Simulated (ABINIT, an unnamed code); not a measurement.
# Hf (Hafnium): phonons and their coupling to the electrons, part 2 of 6

How strong is the electron-phonon coupling in Hf (Hafnium)?

ABINIT 10.8.3; DFT PBE, scalar-relativistic, plane waves, PseudoDojo norm-conserving pseudopotentials.

So far. Step 3 (Relaxation): The volume changes by +0.8 % in this run and stands +0.8 % from the first cell. Step 4 (Ground state): The cell stands at -0.57 GPa: the relaxation ran with a smoothed and higher cutoff, and the difference is a stress of the finite basis. The relaxed cell has a = 3.205, c = 5.074 Å (conventional setting).

## 5. Linear response at Γ

At q = 0 one unit cell holds all displacements. The response is solved for single atoms along the cell's directions, and symmetry skips those that follow from others. The crystal is treated as a metal, which screens a static field, so no field response is asked.

dfpt_gamma.abi reads:

```

# common to the responses
getwfk_filepath "gso_WFK"
kptopt 2
nqpt 1
qpt 0.0 0.0 0.0
asr 0
chneut 0

# displacements
rfphon 1
rfatpol 1 2
rfdir 1 1 1
tolvrs 1.0d-10
prtwf 0
prtpot 1

# basis, mesh and filling
ecut 25.0
ngkpt 12 12 6
nshiftk 1
shiftk 0.0 0.0 0.0
istwfk *1
occopt 7
tsmear 0.01
nband 19
nstep 100
diemac 1000000.0
prtebands 0
prtgsr 0

# cell and atoms
acell 6.055819607 6.055819607 9.587652379
rprim 
    1.0 0.0 0.0
    -0.5 0.8660254038 0.0
    0.0 0.0 1.0
ntypat 1
znucl 72
natom 2
typat 1 1
xred 
    1/3 2/3 0.25
    2/3 1/3 0.75
pp_dirpath "./pseudo"
pseudos "Hf.upf"
```

Command:

```bash
$ OMP_NUM_THREADS=1 mpirun -n 16 abinit dfpt_gamma.abi > dfpt_gamma.log
```

Numbers of over 12 decimals in the logs are rounded to 6 here.

dfpt_gamma.abo, the main output file:

```text
[banners, grids, parts of the stress and lines that vanish by symmetry left out]
- input  file    -> dfpt_gamma.abi
- output file    -> dfpt_gamma.abo
- root for input  files -> dfpt_gammai
- root for output files -> dfpt_gammao

 Symmetries : space group P6_3/m m c (#194); Bravais hP (primitive hexag.)
================================================================================
 Values of the parameters that define the memory need of the present run (RF).
     intxc =       0      iscf =       7    lmnmax =       8     lnmax =       8
     mgfft =      45  mpssoang =       4    mqgrid =    3001     natom =       2
  nloc_mem =       1    nspden =       1   nspinor =       1    nsppol =       1
      nsym =      24    n1xccc =    2501    ntypat =       1    occopt =       7
   xclevel =       2
-    mband =          19        mffmem =           1         mkmem =          28
-   mkqmem =          28        mk1mem =          28           mpw =        1846
      nfft =       40500          nkpt =         436
- my_mband =          19
================================================================================
================================================================================

--------------------------------------------------------------------------------
------------- Echo of variables that govern the present computation ------------
--------------------------------------------------------------------------------
-
- outvars: echo of selected default values
-   iomode0 =  0 , fftalg0 =312 , wfoptalg0 =  0
-
- outvars: echo of global parameters not present in the input file
-  max_nthreads =    1
-
 -outvars: echo values of preprocessed input variables
 [... echo left out ...]
================================================================================

 chkinp: Checking input parameters for consistency.

[...]
== DATASET  1 ==================================================================
-   mpi_nproc: 16, omp_nthreads: 1 (-1 if OMP is not activated)

--- !DatasetInfo
iteration_state: {dtset: 1, }
dimensions: {natom: 2, nkpt: 436, mband: 19, nsppol: 1, nspinor: 1, nspden: 1, mpw: 1846, }
cutoff_energies: {ecut:  25.0, pawecutdg:  -1.0, }
electrons: {nelect:   2.40000000E+01, charge:   0.00000000E+00, occopt:   7.00000000E+00, tsmear:   1.00000000E-02, }
meta: {optdriver: 1, rfphon: 1, }
...

 mkfilename: getwfk from: gso_WFK

 Real(R)+Recip(G) space primitive vectors, cartesian coordinates (Bohr,Bohr^-1):
 R(1)=  6.0558196  0.0000000  0.0000000  G(1)=  0.1651304  0.0953381  0.0000000
 R(2)= -3.0279098  5.2444936  0.0000000  G(2)=  0.0000000  0.1906762  0.0000000
 R(3)=  0.0000000  0.0000000  9.5876524  G(3)=  0.0000000  0.0000000  0.1043008
 Unit cell volume ucvol=  3.0450103E+02 bohr^3
 Angles (23,13,12)=  9.00000000E+01  9.00000000E+01  1.20000000E+02 degrees
 setup1 : take into account q-point for computing boxcut.

 getcut: wavevector=  0.0000  0.0000  0.0000  ngfft=  30  30  45
         ecut(hartree)=     25.000   => boxcut(ratio)=   2.03894

--- Pseudopotential description ------------------------------------------------
- pspini: atom type   1  psp file is ./pseudo/Hf.upf

   1.05332604E+03                                ecore*ucvol(ha*bohr**3)
--------------------------------------------------------------------------------

 ==>  initialize data related to q vector <==

 The list of irreducible perturbations for this q vector is:
    1)    idir= 1    ipert=   1
    2)    idir= 3    ipert=   1

[...]
The perturbation idir=   2  ipert=   1 is
 symmetric of a previously calculated perturbation.
 So, its SCF calculation is not needed.

 The perturbation idir=   1  ipert=   2 is
 symmetric of a previously calculated perturbation.
 So, its SCF calculation is not needed.

 The perturbation idir=   2  ipert=   2 is
 symmetric of a previously calculated perturbation.
 So, its SCF calculation is not needed.

 The perturbation idir=   3  ipert=   2 is
 symmetric of a previously calculated perturbation.
 So, its SCF calculation is not needed.

--------------------------------------------------------------------------------
 Perturbation wavevector (in red.coord.)   0.000000  0.000000  0.000000
 Perturbation : displacement of atom   1   along direction   1
 Found     2 symmetries that leave the perturbation invariant.

[...]
dfpt_looppert : total number of electrons, from k and k+q
  fully or partially occupied states are    2.400000E+01 and    2.400000E+01.
 Initialisation of the first-order wave-functions :
  ireadwf=   0

--- !BeginCycle
iteration_state: {dtset: 1, }
solver: {iscf: 7, nstep: 100, nline: 4, wfoptalg: 0, }
tolerances: {tolvrs: 1.00E-10, }
...

     iter   2DEtotal(Ha)        deltaE(Ha) residm    vres2
-ETOT  1   1.149294     -1.240E+03 1.479E+00 1.162E+02
 ETOT  2  0.755568     -3.937E-01 1.899E+00 4.564E+00
 ETOT  3  0.752212     -3.356E-03 5.405E-02 1.962E-01
 ETOT  4  0.752120     -9.186E-05 5.083E-01 5.728E-02
 ETOT  5  0.752124      3.862E-06 4.911E-02 7.844E-02
[...]
At SCF step    9       vres2   =  4.04E-11 < tolvrs=  1.00E-10 =>converged.
[...]
Mean square residual over all n,k,spin=   24.496E-06; max=  40.100E-03

 Thirteen components of 2nd-order total energy (hartree) are
 1,2,3: 0th-order hamiltonian combined with 1st-order wavefunctions
     kin0=   8.75960617E+02 eigvalue=   1.41140369E+02  local=  -5.85373420E+02
 4,5,6: 1st-order hamiltonian combined with 1st and 0th-order wfs
 loc psp =  -1.70973720E+03  Hartree=   3.93695073E+02     xc=  -9.08422935E+01
 note that "loc psp" includes a xc core correction that could be resolved
 7,8,9: eventually, occupation + non-local contributions
    edocc=   2.02221491E+02     enl0=   3.03561662E+02   enl1=  -7.70989797E+02
 1-9 gives the relaxation energy (to be shifted if some occ is /=2.0)
   erelax=  -1.24036350E+03
 10,11,12 Non-relaxation  contributions : frozen-wavefunctions and Ewald
 fr.local=   8.03632665E+02 fr.nonlo=   3.85290900E+02  Ewald=   1.14912864E+01
 13,14 Frozen wf xc core corrections (1) and (2)
 frxc 1  =  -1.63117153E+02  frxc 2 =   2.03817903E+02
 Resulting in :
 2DEtotal=    0.7521040282E+00 Ha. Also 2DEtotal=    0.204657932088E+02 eV
    (2DErelax=   -1.2403634969E+03 Ha. 2DEnonrelax=    1.2411156010E+03 Ha)
    (  non-var. 2DEtotal :    7.5210386440E-01 Ha)

[...]
Perturbation wavevector (in red.coord.)   0.000000  0.000000  0.000000
 Perturbation : displacement of atom   1   along direction   3
 Found     6 symmetries that leave the perturbation invariant.

--------------------------------------------------------------------------------

--------------------------------------------------------------------------------

 dfpt_looppert : total number of electrons, from k and k+q
  fully or partially occupied states are    2.400000E+01 and    2.400000E+01.
 Initialisation of the first-order wave-functions :
  ireadwf=   0

--- !BeginCycle
iteration_state: {dtset: 1, }
solver: {iscf: 7, nstep: 100, nline: 4, wfoptalg: 0, }
tolerances: {tolvrs: 1.00E-10, }
...

     iter   2DEtotal(Ha)        deltaE(Ha) residm    vres2
-ETOT  1   14.888942357543     -3.530E+03 3.119E+00 4.889E+04
[...]
ETOT  9   3.256533     -2.910E-11 1.682E-01 2.839E-09
 ETOT 10   3.256533      4.184E-11 1.721E+00 1.138E-11

 At SCF step   10       vres2   =  1.14E-11 < tolvrs=  1.00E-10 =>converged.
[...]
Mean square residual over all n,k,spin=   16.484E-04; max=  17.211E-01

 Thirteen components of 2nd-order total energy (hartree) are
 1,2,3: 0th-order hamiltonian combined with 1st-order wavefunctions
     kin0=   2.26768881E+03 eigvalue=   3.53698566E+02  local=  -1.51880253E+03
 4,5,6: 1st-order hamiltonian combined with 1st and 0th-order wfs
 loc psp =  -5.18062348E+03  Hartree=   1.42645510E+03     xc=  -2.35256844E+02
 note that "loc psp" includes a xc core correction that could be resolved
 7,8,9: eventually, occupation + non-local contributions
    edocc=   4.82673417E+02     enl0=   7.64851791E+02   enl1=  -1.90199315E+03
 1-9 gives the relaxation energy (to be shifted if some occ is /=2.0)
   erelax=  -3.54130831E+03
 10,11,12 Non-relaxation  contributions : frozen-wavefunctions and Ewald
 fr.local=   1.99850612E+03 fr.nonlo=   9.54839838E+02  Ewald=   4.88663722E+02
 13,14 Frozen wf xc core corrections (1) and (2)
 frxc 1  =  -4.09178513E+02  frxc 2 =   5.11733678E+02
 Resulting in :
 2DEtotal=    0.3256533335E+01 Ha. Also 2DEtotal=    0.886147863949E+02 eV
    (2DErelax=   -3.5413083134E+03 Ha. 2DEnonrelax=    3.5445648467E+03 Ha)
    (  non-var. 2DEtotal :    3.2565342452E+00 Ha)

[...]
---- first-order wavefunction calculations are completed ----

 ==> Compute Derivative Database <==

 [... matrices left out ...]
  Phonon wavevector (reduced coordinates) :  0.00000  0.00000  0.00000
 Phonon energies in Hartree :
  -9.745648E-06  1.120670E-05  1.120670E-05  3.550069E-04  3.550069E-04
   4.667542E-04
 Phonon frequencies in cm-1    :
- -2.138923E+00  2.459586E+00  2.459587E+00  7.791500E+01  7.791500E+01
-  1.024407E+02

== END DATASET(S) ==============================================================
================================================================================

 -outvars: echo values of variables after computation
            acell      6.0558196070E+00  6.0558196070E+00  9.5876523790E+00 Bohr
           etotal      3.2565333348E+00
            fcart      0.0000000000E+00  0.0000000000E+00  0.0000000000E+00
           strten      0.0000000000E+00  0.0000000000E+00  0.0000000000E+00
================================================================================
```

Hardware: 16 MPI ranks of Arm Neoverse V2, shared host.

Read from the output:

```
largest acoustic frequency at the zone centre before the sum rule : 2.46 cm⁻¹
highest optical zone-centre mode (no LO-TO term)                  : 102.4 cm⁻¹
lowest optical zone-centre mode                                   : 77.92 cm⁻¹
```

The acoustic modes at Γ come out as far as 2.5 cm⁻¹ from zero, where they should vanish, a small numerical error.

## 6. Phonons on a q mesh

Linear response treats each wavevector of the 4×4×2 mesh in the unit cell; the first-order potentials are kept for the electron-phonon matrix elements.

dfpt_q.abi reads:

```
ndtset 7

# wavevectors
qpt1 0.25 0.0 0.0
qpt2 0.5 0.0 0.0
qpt3 0.25 0.25 0.0
qpt4 0.0 0.0 0.5
qpt5 0.25 0.0 0.5
qpt6 0.5 0.0 0.5
qpt7 0.25 0.25 0.5

# displacements
getwfk_filepath "gso_WFK"
getwfq_filepath "gso_WFK"
kptopt 3
nqpt 1
rfphon 1
rfatpol 1 2
rfdir 1 1 1
tolvrs 1.0d-10
prtwf 0
prtpot 1

# basis, mesh and filling
ecut 25.0
ngkpt 12 12 6
nshiftk 1
shiftk 0.0 0.0 0.0
istwfk *1
occopt 7
tsmear 0.01
nband 19
nstep 100
diemac 1000000.0
prtebands 0
prtgsr 0

# cell and atoms
acell 6.055819607 6.055819607 9.587652379
rprim 
    1.0 0.0 0.0
    -0.5 0.8660254038 0.0
    0.0 0.0 1.0
ntypat 1
znucl 72
natom 2
typat 1 1
xred 
    1/3 2/3 0.25
    2/3 1/3 0.75
pp_dirpath "./pseudo"
pseudos "Hf.upf"
```

Command:

```bash
$ OMP_NUM_THREADS=1 mpirun -n 16 abinit dfpt_q.abi > dfpt_q.log
```

dfpt_q.abo, the main output file:

```text
[banners, grids, parts of the stress and lines that vanish by symmetry left out]
- input  file    -> dfpt_q.abi
- output file    -> dfpt_q.abo
- root for input  files -> dfpt_qi
[...]
DATASET    1 : space group P6_3/m m c (#194); Bravais hP (primitive hexag.)
[...]
nfft =       40500          nkpt =         864
[...]
DATASET    2 : space group P6_3/m m c (#194); Bravais hP (primitive hexag.)
[...]
nfft =       40500          nkpt =         864
[...]
DATASET    3 : space group P6_3/m m c (#194); Bravais hP (primitive hexag.)
[...]
nfft =       40500          nkpt =         864
[...]
DATASET    4 : space group P6_3/m m c (#194); Bravais hP (primitive hexag.)
[...]
nfft =       40500          nkpt =         864
[...]
DATASET    5 : space group P6_3/m m c (#194); Bravais hP (primitive hexag.)
[...]
nfft =       40500          nkpt =         864
[...]
DATASET    6 : space group P6_3/m m c (#194); Bravais hP (primitive hexag.)
[...]
nfft =       40500          nkpt =         864
[...]
DATASET    7 : space group P6_3/m m c (#194); Bravais hP (primitive hexag.)
[...]
nfft =       40500          nkpt =         864
[...]
== DATASET  1 ==================================================================
[...]
cutoff_energies: {ecut:  25.0, pawecutdg:  -1.0, }
[...]
Perturbation : displacement of atom   1   along direction   1
[...]
-ETOT  1   19.376041154957     -1.415E+03 1.411E+00 2.977E+05
 ETOT  2   29.817242516232      1.044E+01 3.872E+01 4.898E+05
 ETOT  3   2.639720     -2.718E+01 9.936E-01 1.374E+03
 ETOT  4   2.567193     -7.253E-02 2.380E+01 6.228E+01
 ETOT  5   2.559014     -8.179E-03 1.503E+01 2.571E+00
[...]
At SCF step   13       vres2   =  2.14E-11 < tolvrs=  1.00E-10 =>converged.
[...]
Perturbation : displacement of atom   1   along direction   2
[...]
-ETOT  1   2.051464     -1.256E+03 1.275E+00 9.139E+01
[...]
At SCF step   12       vres2   =  2.86E-11 < tolvrs=  1.00E-10 =>converged.
[...]
Perturbation : displacement of atom   1   along direction   3
[...]
-ETOT  1   12.474450434885     -3.404E+03 3.193E+00 2.693E+04
[...]
At SCF step   13       vres2   =  4.33E-12 < tolvrs=  1.00E-10 =>converged.
[...]
Phonon wavevector (reduced coordinates) :  0.25000  0.00000  0.00000
 Phonon energies in Hartree :
[...]
Phonon frequencies in cm-1    :
-  4.784348E+01  5.264412E+01  9.462715E+01  1.055858E+02  1.074084E+02
-  1.188638E+02
[...]
== DATASET  2 ==================================================================
[...]
cutoff_energies: {ecut:  25.0, pawecutdg:  -1.0, }
[...]
Perturbation : displacement of atom   1   along direction   1
[...]
-ETOT  1   12.321782431899     -1.447E+03 1.695E+00 4.099E+04
[...]
At SCF step   13       vres2   =  3.09E-11 < tolvrs=  1.00E-10 =>converged.
[...]
Perturbation : displacement of atom   1   along direction   2
[...]
-ETOT  1   2.631904     -1.272E+03 2.225E+00 9.587E+01
[...]
Perturbation : displacement of atom   1   along direction   3
[...]
-ETOT  1   8.863310     -3.294E+03 3.476E+00 5.270E+03
[...]
Phonon wavevector (reduced coordinates) :  0.50000  0.00000  0.00000
 Phonon energies in Hartree :
[...]
Phonon frequencies in cm-1    :
-  6.385352E+01  7.119468E+01  1.176341E+02  1.188351E+02  1.225984E+02
-  1.318364E+02
[...]
== DATASET  3 ==================================================================
[...]
cutoff_energies: {ecut:  25.0, pawecutdg:  -1.0, }
[...]
Perturbation : displacement of atom   1   along direction   1
[...]
-ETOT  1   7.873373     -1.354E+03 1.426E+00 2.287E+04
[...]
Perturbation : displacement of atom   1   along direction   3
[...]
-ETOT  1   8.743520     -3.296E+03 3.472E+00 5.874E+03
[...]
Phonon wavevector (reduced coordinates) :  0.25000  0.25000  0.00000
 Phonon energies in Hartree :
[...]
Phonon frequencies in cm-1    :
-  7.730048E+01  9.493565E+01  1.022132E+02  1.107265E+02  1.201275E+02
-  1.409271E+02
[...]
== DATASET  4 ==================================================================
[...]
cutoff_energies: {ecut:  25.0, pawecutdg:  -1.0, }
[...]
- 72.00000  12.00000  171031                  znucl, zion, pspdat
[...]
Perturbation : displacement of atom   1   along direction   1
[...]
-ETOT  1   5.289498     -1.351E+03 1.842E+00 9.197E+03
[...]
At SCF step   11       vres2   =  4.72E-11 < tolvrs=  1.00E-10 =>converged.
[...]
Perturbation : displacement of atom   1   along direction   3
[...]
-ETOT  1   17.283329580178     -3.334E+03 3.240E+00 3.295E+04
[...]
ETOT 10   9.295000     -1.137E-10 2.484E+01 5.232E-10
 ETOT 11   9.295000      7.276E-11 2.979E+01 2.409E-11
 At SCF step   11       vres2   =  2.41E-11 < tolvrs=  1.00E-10 =>converged.
[...]
Phonon wavevector (reduced coordinates) :  0.25000  0.25000  0.50000
 Phonon energies in Hartree :
[...]
Phonon frequencies in cm-1    :
-  6.499928E+01  6.499928E+01  1.250113E+02  1.250113E+02  1.395572E+02
-  1.395572E+02
[...]
fcart7     0.0000000000E+00  0.0000000000E+00  0.0000000000E+00
       
================================================================================
```

This step gave:

```yaml
lowest_mode_on_the_q_mesh_acoustic_ones_at_the_zone_centre_apart: 47.84 cm⁻¹
```

Frequencies (cm⁻¹) before the sum rule at the irreducible wavevectors but Γ, which is solved apart; negative means imaginary. Frequencies by wavevector:

| q (fractions) | star | mode 1 | mode 2 | mode 3 | mode 4 | mode 5 | mode 6 |
| --- | --- | --- | --- | --- | --- | --- | --- |
| 0.25 0 0 | 6 | 47.84 | 52.64 | 94.63 | 105.6 | 107.4 | 118.9 |
| 0.5 0 0 | 3 | 63.85 | 71.19 | 117.6 | 118.8 | 122.6 | 131.8 |
| 0.25 0.25 0 | 6 | 77.3 | 94.94 | 102.2 | 110.7 | 120.1 | 140.9 |
| 0 0 0.5 | 1 | 55.21 | 55.21 | 55.21 | 55.21 | 105.8 | 105.8 |
| 0.25 0 0.5 | 6 | 79.58 | 79.58 | 83.74 | 83.75 | 127.6 | 127.6 |
| 0.5 0 0.5 | 3 | 96.45 | 96.45 | 98.07 | 98.07 | 144.8 | 144.8 |
| 0.25 0.25 0.5 | 6 | 65 | 65 | 125 | 125 | 139.6 | 139.6 |

(Continued in part 3 of 6.)

[Host names and launcher messages were left out of these logs when they were recorded.]

[Logs are printed without paths, hosts, clocks, repeated set-up lines and the standing remarks that a program may print on its own settings, such as how far it seeks lower states.]

[Hosts, paths, dates, database ids (printed as entryN), source tags and the programs' standing remarks are cut or masked in the printed files.]
